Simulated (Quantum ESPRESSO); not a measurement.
# BaF2 (Frankdicksonite): zone-centre phonons

Aim: the zone-centre modes of BaF2 (Frankdicksonite).

Method: DFT PBE, scalar-relativistic, plane waves, GBRV ultrasoft pseudopotentials, in Quantum ESPRESSO 7.5.

**1. Starting point**

Symmetry: Fm-3m, No. 225, cubic system. Conventional cell: a = 6.200 Å, b = 6.200 Å, c = 6.200 Å, α = 90.00°, β = 90.00°, γ = 90.00°. Ba has 8 F at 2.68 Å nearest. Nearest to F lie 4 Ba at 2.68 Å. Farther neighbours and most contacts between anions are not listed.

Structure file:

```cif
data_structure
_symmetry_space_group_name_H-M 'P 1'
_symmetry_Int_Tables_number 1
_cell_length_a 4.3841
_cell_length_b 4.3841
_cell_length_c 4.3841
_cell_angle_alpha 60.000
_cell_angle_beta 60.000
_cell_angle_gamma 60.000
_cell_volume 59.58
loop_
_atom_site_label
_atom_site_type_symbol
_atom_site_fract_x
_atom_site_fract_y
_atom_site_fract_z
_atom_site_occupancy
Ba1 Ba 0.00000 0.00000 0.00000 1
F2 F 0.75000 0.75000 0.75000 1
F3 F 0.25000 0.25000 0.25000 1
```

**2. A first look**

A cheap run with smearing and empty bands tells whether the crystal has a gap, which decides between fixed occupations and smearing later on.

Input file probe.in:

```
&CONTROL
  calculation = 'scf'
  prefix      = 'x'
  outdir      = './tmp'
  pseudo_dir  = './pseudo'
  tprnfor     = .true.
  tstress     = .true.
  verbosity   = 'high'
/
&SYSTEM
  ibrav       = 2
  celldm(1)   = 11.71649095
  nat         = 3
  ntyp        = 2
  ecutwfc     = 55.0
  ecutrho     = 440.0
  occupations = 'smearing'
  smearing    = 'gaussian'
  degauss     = 0.01
/
&ELECTRONS
  conv_thr         = 1.0d-07
  mixing_beta      = 0.7
  electron_maxstep = 100
/
ATOMIC_SPECIES
 Ba    137.3270  Ba.upf
 F      18.9984  F.upf
ATOMIC_POSITIONS crystal
 Ba     0.000000000   0.000000000   0.000000000
 F      0.750000000   0.750000000   0.750000000
 F      0.250000000   0.250000000   0.250000000
K_POINTS automatic
 6 6 6 0 0 0
```

On the command line:

```bash
OMP_NUM_THREADS=1 mpirun -n 4 pw.x -nk 4 -in probe.in > probe.out
```

What it wrote:

```text
[banners, grids, parts of the stress and lines that vanish by symmetry left out]
Program PWSCF v.7.5
     bravais-lattice index     =            2
     lattice parameter (alat)  =      11.7165  a.u.
[...]
kinetic-energy cutoff     =      55.0000  Ry
     charge density cutoff     =     440.0000  Ry
     scf convergence threshold =      1.0E-07
[...]
Exchange-correlation=  SLA  PW   PBX  PBC
                           (   1   4   3   4   0   0   0)
[...]
48 Sym. Ops., with inversion, found
[...]
(     0          1          0      )
                  (     0          0          1      )
[...]
(  0.0000000  1.0000000  0.0000000 )
                  (  0.0000000  0.0000000  1.0000000 )
[...]
(     1          0         -1      )
                  (     0          0         -1      )
[...]
(     0          1         -1      )
                  (     0          1          0      )
[...]
( -1.0000000  0.0000000  0.0000000 )
                  (  0.0000000  1.0000000  0.0000000 )
[...]
number of k points=    16  Gaussian smearing, width (Ry)=  0.0100
[...]
End of self-consistent calculation
[...]
the Fermi energy is     7.1483 ev
!    total energy              =    -168.05167164 Ry
[...]
convergence has been achieved in   8 iterations
[...]
atom    1 type  1   force =     0.00000000    0.00000000    0.00000000
     atom    2 type  2   force =     0.00000000    0.00000000    0.00000000
     atom    3 type  2   force =     0.00000000    0.00000000    0.00000000
[...]
Total force =     0.000000     Total SCF correction =     0.000000
[...]
total   stress  (Ry/bohr**3)                   (kbar)     P=       19.67
[...]
XML data file, charge density, pseudopotentials, collected wavefunctions

   JOB DONE.
```

Wall time 6.5 s (4 MPI ranks of Arm Neoverse V2, shared host).

This step gave:

```yaml
volume_per_atom: 19.86 Å³
pressure: 1.967 GPa
gap_on_the_k_mesh: 6.823 eV
```

A gap of 6.8 eV opens on this mesh, so the crystal is taken as an insulator; the start stands at 2.0 GPa.

**3. Relaxing the cell and atoms**

The relaxation runs at a cutoff a fifth above that of the response, since stress converges more slowly with the basis than frequencies do. Forces and stress are brought to rest with tight thresholds.

Input file relax.in:

```
&CONTROL
  calculation   = 'vc-relax'
  prefix        = 'x'
  outdir        = './tmp'
  pseudo_dir    = './pseudo'
  tprnfor       = .true.
  tstress       = .true.
  forc_conv_thr = 2.0d-05
  etot_conv_thr = 1.0d-07
  nstep         = 40
/
&SYSTEM
  ibrav       = 2
  celldm(1)   = 11.71649095
  nat         = 3
  ntyp        = 2
  ecutwfc     = 66
  ecutrho     = 528.0
  occupations = 'fixed'
  nbnd        = 14
/
&ELECTRONS
  conv_thr         = 1.0d-11
  mixing_beta      = 0.7
  electron_maxstep = 100
/
&IONS
/
&CELL
  press_conv_thr = 0.2
/
ATOMIC_SPECIES
 Ba    137.3270  Ba.upf
 F      18.9984  F.upf
ATOMIC_POSITIONS crystal
 Ba     0.000000000   0.000000000   0.000000000
 F      0.750000000   0.750000000   0.750000000
 F      0.250000000   0.250000000   0.250000000
K_POINTS automatic
 6 6 6 0 0 0
```

On the command line:

```bash
OMP_NUM_THREADS=1 mpirun -n 4 pw.x -nk 4 -in relax.in > relax.out
```

What it wrote:

```text
[banners, grids, parts of the stress and lines that vanish by symmetry left out]
[banner, memory and clock lines left out]
Program PWSCF v.7.5

[...]
kinetic-energy cutoff     =      66.0000  Ry
     charge density cutoff     =     528.0000  Ry
     scf convergence threshold =      1.0E-11
[...]
energy convergence thresh.=      1.0E-07
     force convergence thresh. =      2.0E-05
     press convergence thresh. =      2.0E-01
     Exchange-correlation=  SLA  PW   PBX  PBC
                           (   1   4   3   4   0   0   0)
[...]
48 Sym. Ops., with inversion, found
[...]
number of k points=    16
[...]
End of self-consistent calculation
[...]
highest occupied, lowest unoccupied level (ev):     3.1840   10.0072
!    total energy              =    -168.05179700 Ry
[...]
convergence has been achieved in  14 iterations
[...]
atom    1 type  1   force =     0.00000000    0.00000000    0.00000000
     atom    2 type  2   force =     0.00000000    0.00000000    0.00000000
     atom    3 type  2   force =     0.00000000    0.00000000    0.00000000
     Total force =     0.000000     Total SCF correction =     0.000000
[...]
total   stress  (Ry/bohr**3)                   (kbar)     P=       20.15
[...]
number of bfgs steps    =   0
[...]
CELL_PARAMETERS (alat= 11.71649095)
[...]
ATOMIC_POSITIONS (crystal)
Ba               0.0000000000        0.0000000000        0.0000000000
F                0.7500000000        0.7500000000        0.7500000000
F                0.2500000000        0.2500000000        0.2500000000
[...]
New effective cutoffs (rho, wfc):  524.12   65.53
[...]
End of self-consistent calculation
[...]
highest occupied, lowest unoccupied level (ev):     3.0907    9.8668
!    total energy              =    -168.05227471 Ry
[...]
convergence has been achieved in   6 iterations
[...]
atom    1 type  1   force =     0.00000000    0.00000000   -0.00000000
     atom    2 type  2   force =     0.00000000    0.00000000    0.00000000
     atom    3 type  2   force =     0.00000000    0.00000000    0.00000000
     Total force =     0.000000     Total SCF correction =     0.000000
[...]
total   stress  (Ry/bohr**3)                   (kbar)     P=       13.80
[...]
number of bfgs steps    =   1
[...]
CELL_PARAMETERS (alat= 11.71649095)
[...]
ATOMIC_POSITIONS (crystal)
Ba              -0.0000000000       -0.0000000000        0.0000000000
[...]
New effective cutoffs (rho, wfc):  520.21   65.05
[...]
End of self-consistent calculation
[...]
highest occupied, lowest unoccupied level (ev):     2.9900    9.7145
!    total energy              =    -168.05260127 Ry
[...]
convergence has been achieved in   9 iterations
[...]
atom    1 type  1   force =     0.00000000    0.00000000    0.00000000
     atom    2 type  2   force =     0.00000000    0.00000000    0.00000000
     atom    3 type  2   force =    -0.00000000   -0.00000000   -0.00000000
     Total force =     0.000000     Total SCF correction =     0.000000
[...]
total   stress  (Ry/bohr**3)                   (kbar)     P=        7.18
[...]
number of bfgs steps    =   2
[...]
CELL_PARAMETERS (alat= 11.71649095)
[...]
ATOMIC_POSITIONS (crystal)
[...]
New effective cutoffs (rho, wfc):  515.94   64.51
[...]
End of self-consistent calculation
[...]
highest occupied, lowest unoccupied level (ev):     2.8812    9.5492
!    total energy              =    -168.05272978 Ry
[...]
convergence has been achieved in  10 iterations
[...]
atom    1 type  1   force =     0.00000000    0.00000000    0.00000000
     atom    2 type  2   force =     0.00000000    0.00000000   -0.00000000
     atom    3 type  2   force =     0.00000000   -0.00000000   -0.00000000
     Total force =     0.000000     Total SCF correction =     0.000000
[...]
total   stress  (Ry/bohr**3)                   (kbar)     P=        0.30
[...]
number of bfgs steps    =   3
[...]
CELL_PARAMETERS (alat= 11.71649095)
[...]
ATOMIC_POSITIONS (crystal)
[...]
New effective cutoffs (rho, wfc):  515.75   64.49
[...]
End of self-consistent calculation
[...]
highest occupied, lowest unoccupied level (ev):     2.8764    9.5419
!    total energy              =    -168.05273002 Ry
[...]
convergence has been achieved in   7 iterations
[...]
atom    1 type  1   force =     0.00000000   -0.00000000   -0.00000000
     atom    2 type  2   force =     0.00000000   -0.00000000    0.00000000
     atom    3 type  2   force =    -0.00000000    0.00000000   -0.00000000
     Total force =     0.000000     Total SCF correction =     0.000000
[...]
total   stress  (Ry/bohr**3)                   (kbar)     P=        0.01
[...]
number of bfgs steps    =   4
[...]
small trust_radius: resetting bfgs history
[...]
CELL_PARAMETERS (alat= 11.71649095)
[...]
ATOMIC_POSITIONS (crystal)
[...]
New effective cutoffs (rho, wfc):  515.75   64.49
[...]
End of self-consistent calculation
[...]
highest occupied, lowest unoccupied level (ev):     2.8764    9.5418
!    total energy              =    -168.05273002 Ry
[...]
convergence has been achieved in   3 iterations
[...]
atom    1 type  1   force =    -0.00000000   -0.00000000    0.00000000
     atom    2 type  2   force =    -0.00000000    0.00000000    0.00000000
     atom    3 type  2   force =     0.00000000   -0.00000000   -0.00000000
     Total force =     0.000000     Total SCF correction =     0.000000
[...]
total   stress  (Ry/bohr**3)                   (kbar)     P=        0.01
[...]
bfgs converged in   6 scf cycles and   5 bfgs steps
[...]
End of BFGS Geometry Optimization
     Final enthalpy           =    -168.0527300215 Ry
     File ./tmp/x.bfgs deleted, as requested
[...]
CELL_PARAMETERS (alat= 11.71649095)
[...]
ATOMIC_POSITIONS (crystal)
[...]
F                0.7500000000        0.7500000000        0.7500000000
F                0.2500000000        0.2500000000        0.2500000000
[...]
Final scf calculation at the relaxed structure.
[...]
kinetic-energy cutoff     =      66.0000  Ry
     charge density cutoff     =     528.0000  Ry
     scf convergence threshold =      1.0E-13
[...]
press convergence thresh. =      2.0E-01
     Exchange-correlation=  SLA  PW   PBX  PBC
                           (   1   4   3   4   0   0   0)
[...]
48 Sym. Ops., with inversion, found
[...]
number of k points=    16
[...]
End of self-consistent calculation
[...]
highest occupied, lowest unoccupied level (ev):     2.8764    9.5419
!    total energy              =    -168.05273881 Ry
[...]
convergence has been achieved in  16 iterations
[...]
atom    1 type  1   force =    -0.00000000    0.00000000    0.00000000
     atom    2 type  2   force =    -0.00000000   -0.00000000   -0.00000000
     atom    3 type  2   force =    -0.00000000   -0.00000000    0.00000000
     Total force =     0.000000     Total SCF correction =     0.000000
[...]
total   stress  (Ry/bohr**3)                   (kbar)     P=        0.01
[...]
XML data file, charge density, pseudopotentials, collected wavefunctions
```

Elapsed: 61 s, on 4 MPI ranks.

Step by step:

```tsv
step	energy less that of the first step (eV)	largest force (eV/Å)	pressure (GPa)	volume (Å³)
1	0.0000	0.0000	2.01	59.58
2	-0.0065	0.0000	1.38	60.20
3	-0.0109	0.0000	0.72	60.88
4	-0.0127	0.0000	0.03	61.64
5	-0.0127	0.0000	0.00	61.67
6	-0.0127	0.0000	0.00	61.67
7	-0.0128	0.0000	0.00	61.67
```

```tsv
conventional cell, symmetrised	before	after	change
a (Å)	6.200	6.272	+1.2 %
b (Å)	6.200	6.272	+1.2 %
c (Å)	6.200	6.272	+1.2 %
volume (Å³/atom)	19.86	20.56	+3.5 %
```

The relaxed structure:

```
Ba F
1.0
    -3.13581    0.00000    3.13581
     0.00000    3.13581    3.13581
    -3.13581    3.13581    0.00000
Ba F
1 2
Cartesian
  0.0000 0.0000 0.0000
  -4.7037 4.7037 4.7037
  -1.5679 1.5679 1.5679
```

The last row of the table of steps is pw.x's closing run on a basis chosen anew for the final cell, so its energy can jump.

Numbers from this step:

| Quantity | Value |
| --- | --- |
| volume per atom | 20.56 Å³ |
| pressure | 0.001 GPa |
| gap on the k-mesh | 6.665 eV |

The volume changes by +3.5 % from the cell with which this run began.

**4. Self-consistent run for the response**

The response is built on this ground state, so it is converged far tighter than an energy would need. With a gap, occupations are fixed, which also allows the response to an electric field.

Input file scf.in:

```
&CONTROL
  calculation = 'scf'
  prefix      = 'x'
  outdir      = './tmp'
  pseudo_dir  = './pseudo'
  tprnfor     = .true.
  tstress     = .true.
/
&SYSTEM
  ibrav       = 2
  celldm(1)   = 11.8516264
  nat         = 3
  ntyp        = 2
  ecutwfc     = 55.0
  ecutrho     = 440.0
  occupations = 'fixed'
  nbnd        = 14
/
&ELECTRONS
  conv_thr         = 1.0d-12
  mixing_beta      = 0.7
  electron_maxstep = 100
/
ATOMIC_SPECIES
 Ba    137.3270  Ba.upf
 F      18.9984  F.upf
ATOMIC_POSITIONS crystal
 Ba     0.000000000   0.000000000   0.000000000
 F      0.750000000   0.750000000   0.750000000
 F      0.250000000   0.250000000   0.250000000
K_POINTS automatic
 8 8 8 0 0 0
```

On the command line:

```bash
OMP_NUM_THREADS=1 mpirun -n 4 pw.x -nk 4 -in scf.in > scf.out
```

What it wrote:

```text
[banners, grids, parts of the stress and lines that vanish by symmetry left out]
[banner, memory and clock lines left out]
Program PWSCF v.7.5

[...]
kinetic-energy cutoff     =      55.0000  Ry
     charge density cutoff     =     440.0000  Ry
     scf convergence threshold =      1.0E-12
[...]
Exchange-correlation=  SLA  PW   PBX  PBC
                           (   1   4   3   4   0   0   0)
[...]
48 Sym. Ops., with inversion, found
[...]
number of k points=    29
[...]
End of self-consistent calculation
[...]
highest occupied, lowest unoccupied level (ev):     2.8871    9.5416
!    total energy              =    -168.05261147 Ry
[...]
convergence has been achieved in  17 iterations
[...]
atom    1 type  1   force =     0.00000000    0.00000000    0.00000000
     atom    2 type  2   force =     0.00000000   -0.00000000    0.00000000
     atom    3 type  2   force =    -0.00000000    0.00000000   -0.00000000
     Total force =     0.000000     Total SCF correction =     0.000000
[...]
total   stress  (Ry/bohr**3)                   (kbar)     P=       -0.18
[...]
XML data file, charge density, pseudopotentials, collected wavefunctions
```

It took 14 s on 4 MPI ranks; 57 s of CPU time.

Read from the output:

| Quantity | Value |
| --- | --- |
| pressure | -0.018 GPa |
| gap on the k-mesh | 6.655 eV |

The cell stands at -0.018 GPa, close enough for phonons.

(Part 1 of 5 ends here.)

[Host names and launcher messages were left out of these logs when they were recorded.]

[Logs are printed without paths, hosts, clocks, repeated set-up lines and the standing remarks that a program may print on its own settings, such as how far it seeks lower states.]

[Hosts, paths, dates, database ids (printed as entryN), source tags and the programs' standing remarks are cut or masked in the printed files.]
